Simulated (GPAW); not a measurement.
## Energy-loss spectra of Sb2Au at finite momentum

What would EELS show for Sb2Au at finite q?

Program: GPAW 26.7.0. Level of theory: DFT, revPBE, plane-wave PAW (GPAW data sets), scalar-relativistic, RPA, finite momentum transfer. Results are calculated unless marked as measured.

Most raw output is cut from this account.

### 1. The structure

It takes space group Fm-3m (No. 225, cubic). Conventional cell: a = 6.656 Å, b = 6.656 Å, c = 6.656 Å, α = 90.00°, β = 90.00°, γ = 90.00°. Nearest to Au lie 8 Sb at 2.88 Å. Nearest to Sb lie 4 Au at 2.88 Å. Farther neighbours are not listed.

### 2. Ground state

First the ground state: is it a metal or has it a gap?

This step: DFT, revPBE, plane-wave PAW (GPAW data sets), scalar-relativistic, ground state (GPAW 26.7.0).

Input file gs.py:

```python
from ase import Atoms
from ase.dft.bandgap import bandgap
from gpaw import GPAW, PW, FermiDirac

atoms = Atoms(['Au', 'Sb', 'Sb'],
              cell=[[0.000000000000, 3.328000000000, 3.328000000000],
                    [3.328000000000, 0.000000000000, 3.328000000000],
                    [3.328000000000, 3.328000000000, 0.000000000000]],
              scaled_positions=[[0.000000000000, 0.000000000000, 0.000000000000],
                                [0.750000000000, 0.750000000000, 0.750000000000],
                                [0.250000000000, 0.250000000000, 0.250000000000]],
              pbc=[True, True, True])
atoms.calc = GPAW(mode=PW(400), xc='revPBE', kpts={'size': (6, 6, 6), 'gamma': True},
                  occupations=FermiDirac(0.05), maxiter=150, txt='gs.txt')
print('energy (eV)', atoms.get_potential_energy())
print('Fermi level (eV)', atoms.calc.get_fermi_level())
print('valence electrons', atoms.calc.get_number_of_electrons())
print('gap (eV)', bandgap(atoms.calc, output=None)[0])
print('direct gap (eV)', bandgap(atoms.calc, direct=True, output=None)[0])
atoms.calc.write('gs.gpw')
```

On the command line:

```
$ OMP_NUM_THREADS=1 python gs.py
```

It took 12 s on 1 thread of Intel Xeon Platinum 8488C (Sapphire Rapids), shared host; peak memory 0.16 GiB.

Read-outs, printed or worked out from the files:

* energy: -10.15 eV
* Fermi energy: 8.844 eV
* electrons: 41

There are states at the Fermi level within the smearing, so the occupations stay smeared.

### 3. Bands for the response

The response needs many more empty bands than the density does.

This step: DFT, revPBE, plane-wave PAW (GPAW data sets), scalar-relativistic, bands at fixed density (GPAW 26.7.0).

Input file nscf.py:

```python
from ase.dft.bandgap import bandgap
from gpaw import GPAW, FermiDirac

calc = GPAW('gs.gpw').fixed_density(kpts={'size': (12, 12, 12), 'gamma': True}, nbands=63, convergence={'bands': 57},
                                    occupations=FermiDirac(0.05), txt='nscf.txt')
print('gap (eV)', bandgap(calc, output=None)[0])
print('direct gap (eV)', bandgap(calc, direct=True, output=None)[0])
print('top band over the Fermi level (eV)', min(calc.get_eigenvalues(kpt=k)[56] for k in range(len(calc.get_ibz_k_points()))) - calc.get_fermi_level())
calc.write('full.gpw', mode='all')
```

On the command line:

```
$ OMP_NUM_THREADS=1 python nscf.py
```

It took 3 min on 1 thread; peak memory 0.28 GiB.

### 4. Loss at finite momentum

The inverse dielectric function at finite momentum is what electrons and inelastic X-rays measure.

This step: DFT, revPBE, plane-wave PAW (GPAW data sets), scalar-relativistic, RPA, finite momentum transfer (GPAW 26.7.0).

Input file eels.py:

```python
import numpy as np
from gpaw.response.df import DielectricFunction

df = DielectricFunction('full.gpw', frequencies={'type': 'nonlinear', 'domega0': 0.03, 'omega2': 8},
                        ecut=30,
                        eta=0.1,
                        nbands=57,
                        txt='df.txt')
for i, q_c in enumerate([[0.0833333333, 0.0833333333, 0.0000000000], [0.2500000000, 0.2500000000, 0.0000000000], [0.5000000000, 0.5000000000, 0.0000000000]]):
    df.get_eels_spectrum(xc='RPA', q_c=np.array(q_c), filename=f'eels_{i}.csv')
```

On the command line:

```
$ OMP_NUM_THREADS=1 python eels.py
```

Wall time 3.1 min (1 thread); peak memory 0.27 GiB.

Read-outs, printed or worked out from the files:

| Quantity | Value |
| --- | --- |
| centre of weight of the strongest loss peak in the window | 17.84 eV |

The momentum lies along (0.00, 0.00, 1.00); shown as far as the bands summed reach, 27 eV; sum at mesh points, not converged in k. Loss function −Im 1/ε(q,E) against energy loss; read off at these points:

```tsv
energy loss (eV)	q = 0.16 Å⁻¹	q = 0.47 Å⁻¹	q = 0.94 Å⁻¹
0.00	0	0	0
0.50	0.00853	0.00536	0.00302
1.00	0.0110	0.0163	0.00949
1.50	0.0122	0.0366	0.0342
2.00	0.0287	0.0485	0.0645
2.50	0.0272	0.0596	0.0600
3.00	0.0591	0.0569	0.0789
3.50	0.0753	0.0517	0.0718
4.00	0.0642	0.0537	0.0918
4.50	0.0837	0.0602	0.0785
5.00	0.0914	0.0720	0.0758
5.50	0.112	0.0823	0.0854
6.00	0.119	0.123	0.0878
6.50	0.138	0.158	0.112
7.00	0.167	0.165	0.119
7.50	0.188	0.158	0.132
8.00	0.212	0.153	0.141
8.50	0.230	0.188	0.163
9.00	0.244	0.191	0.229
9.50	0.299	0.243	0.307
10.00	0.389	0.285	0.322
10.50	0.508	0.348	0.279
11.00	0.708	0.400	0.260
11.50	0.733	0.453	0.272
12.00	0.934	0.628	0.312
12.50	0.956	0.708	0.322
13.00	0.990	0.832	0.320
13.50	1.03	0.807	0.366
14.00	1.17	0.801	0.442
14.50	1.09	0.893	0.478
15.00	1.29	1.13	0.507
15.50	1.54	1.38	0.518
16.00	1.66	1.45	0.615
16.50	1.67	1.42	0.668
17.00	1.82	1.63	0.789
17.50	2.09	1.82	0.849
18.00	2.24	2.08	0.998
18.16	2.32	2.09	1.05
18.50	2.15	2.06	1.36
18.74	2.09	2.16	1.43
19.00	1.89	2.07	1.37
19.50	1.69	1.90	1.59
20.00	1.46	1.75	1.76
20.50	1.27	1.54	1.96
20.69	1.22	1.46	2.05
21.00	1.12	1.38	1.93
21.50	0.988	1.21	1.68
22.00	0.965	1.15	1.53
22.50	0.856	0.998	1.43
23.00	0.828	0.911	1.30
23.50	0.769	0.789	1.16
24.00	0.645	0.726	0.950
24.50	0.605	0.663	0.876
25.00	0.546	0.591	0.795
25.50	0.524	0.577	0.801
26.00	0.466	0.509	0.754
26.50	0.425	0.471	0.703
```

The loss function −Im 1/ε(q,E) (q = 0.16 Å⁻¹) has its highest peak at 18.2 eV.

### 5. Loss with ALDA

The adiabatic LDA kernel adds short-range exchange and correlation to the response; in crystals it binds no excitons.

This step: DFT, revPBE, plane-wave PAW (GPAW data sets), scalar-relativistic, linear-response TDDFT with the ALDA kernel, finite momentum transfer (GPAW 26.7.0).

Input file eels.py:

```python
import numpy as np
from gpaw.response.df import DielectricFunction

df = DielectricFunction('full.gpw', frequencies={'type': 'nonlinear', 'domega0': 0.03, 'omega2': 8},
                        ecut=30,
                        eta=0.1,
                        nbands=57,
                        txt='df.txt')
for i, q_c in enumerate([[0.0000000000, 0.2500000000, 0.0000000000], [0.0000000000, 0.5000000000, 0.0000000000]]):
    df.get_eels_spectrum(xc='ALDA', q_c=np.array(q_c), filename=f'eels_{i}.csv')
```

On the command line:

```
$ OMP_NUM_THREADS=1 python eels.py
```

It took 2.6 min on 1 thread; peak memory 0.53 GiB.

Read-outs, printed or worked out from the files:

| Item | Value |
| --- | --- |
| centre of weight of the strongest loss peak in the window | 18.04 eV |

The momentum lies along (0.58, -0.58, 0.58); shown as far as the bands summed reach, 27 eV; sum at mesh points, not converged in k. Table of loss function −Im 1/ε(q,E) by energy loss; read off at these points:

```tsv
energy loss (eV)	q = 0.41 Å⁻¹	q = 0.82 Å⁻¹
0.0	0	0
1.0	0.00794	0.0141
2.0	0.0260	0.0350
3.0	0.0390	0.0668
4.0	0.0756	0.0919
5.0	0.145	0.133
6.0	0.175	0.181
7.0	0.168	0.185
8.0	0.200	0.229
9.0	0.239	0.283
10.0	0.374	0.353
11.0	0.492	0.333
12.0	0.670	0.414
13.0	0.813	0.513
14.0	0.915	0.632
15.0	1.28	0.825
16.0	1.57	1.12
17.0	1.69	1.18
18.0	2.18	1.54
18.2	2.25	1.61
18.9	1.89	1.66
19.0	1.84	1.65
20.0	1.54	1.42
21.0	1.29	1.30
22.0	1.02	1.11
23.0	0.874	1.04
24.0	0.729	0.920
25.0	0.608	0.786
26.0	0.585	0.765
```

The loss function −Im 1/ε(q,E) (q = 0.41 Å⁻¹) has its highest peak at 18.2 eV.

### 6. Outcome

```
centre of weight of the strongest loss peak in the window (loss at finite momentum, q = 0.16 per Å) : 17.8 eV
centre of weight of the strongest loss peak in the window (loss with ALDA, q = 0.41 per Å)          : 18.0 eV
```

**Reading.** At q = 0.16 Å⁻¹ the loss function has distinct maxima near 14.2 eV, 16.9 eV and 18.2 eV. Heights and fine structure depend on the k-mesh and the broadening typed. Spin-orbit coupling is left out although heavy atoms are present. The window ends at 27 eV, and stronger loss can lie above it. 

[Machine, clock and banner lines and Python warnings are left out of the logs.]

[Logs are printed without paths, hosts, clocks, repeated set-up lines and the standing remarks that a program may print on its own settings, such as how far it seeks lower states.]

[Hosts, paths, dates, database ids (printed as entryN), source tags and the programs' standing remarks are cut or masked in the printed files.]
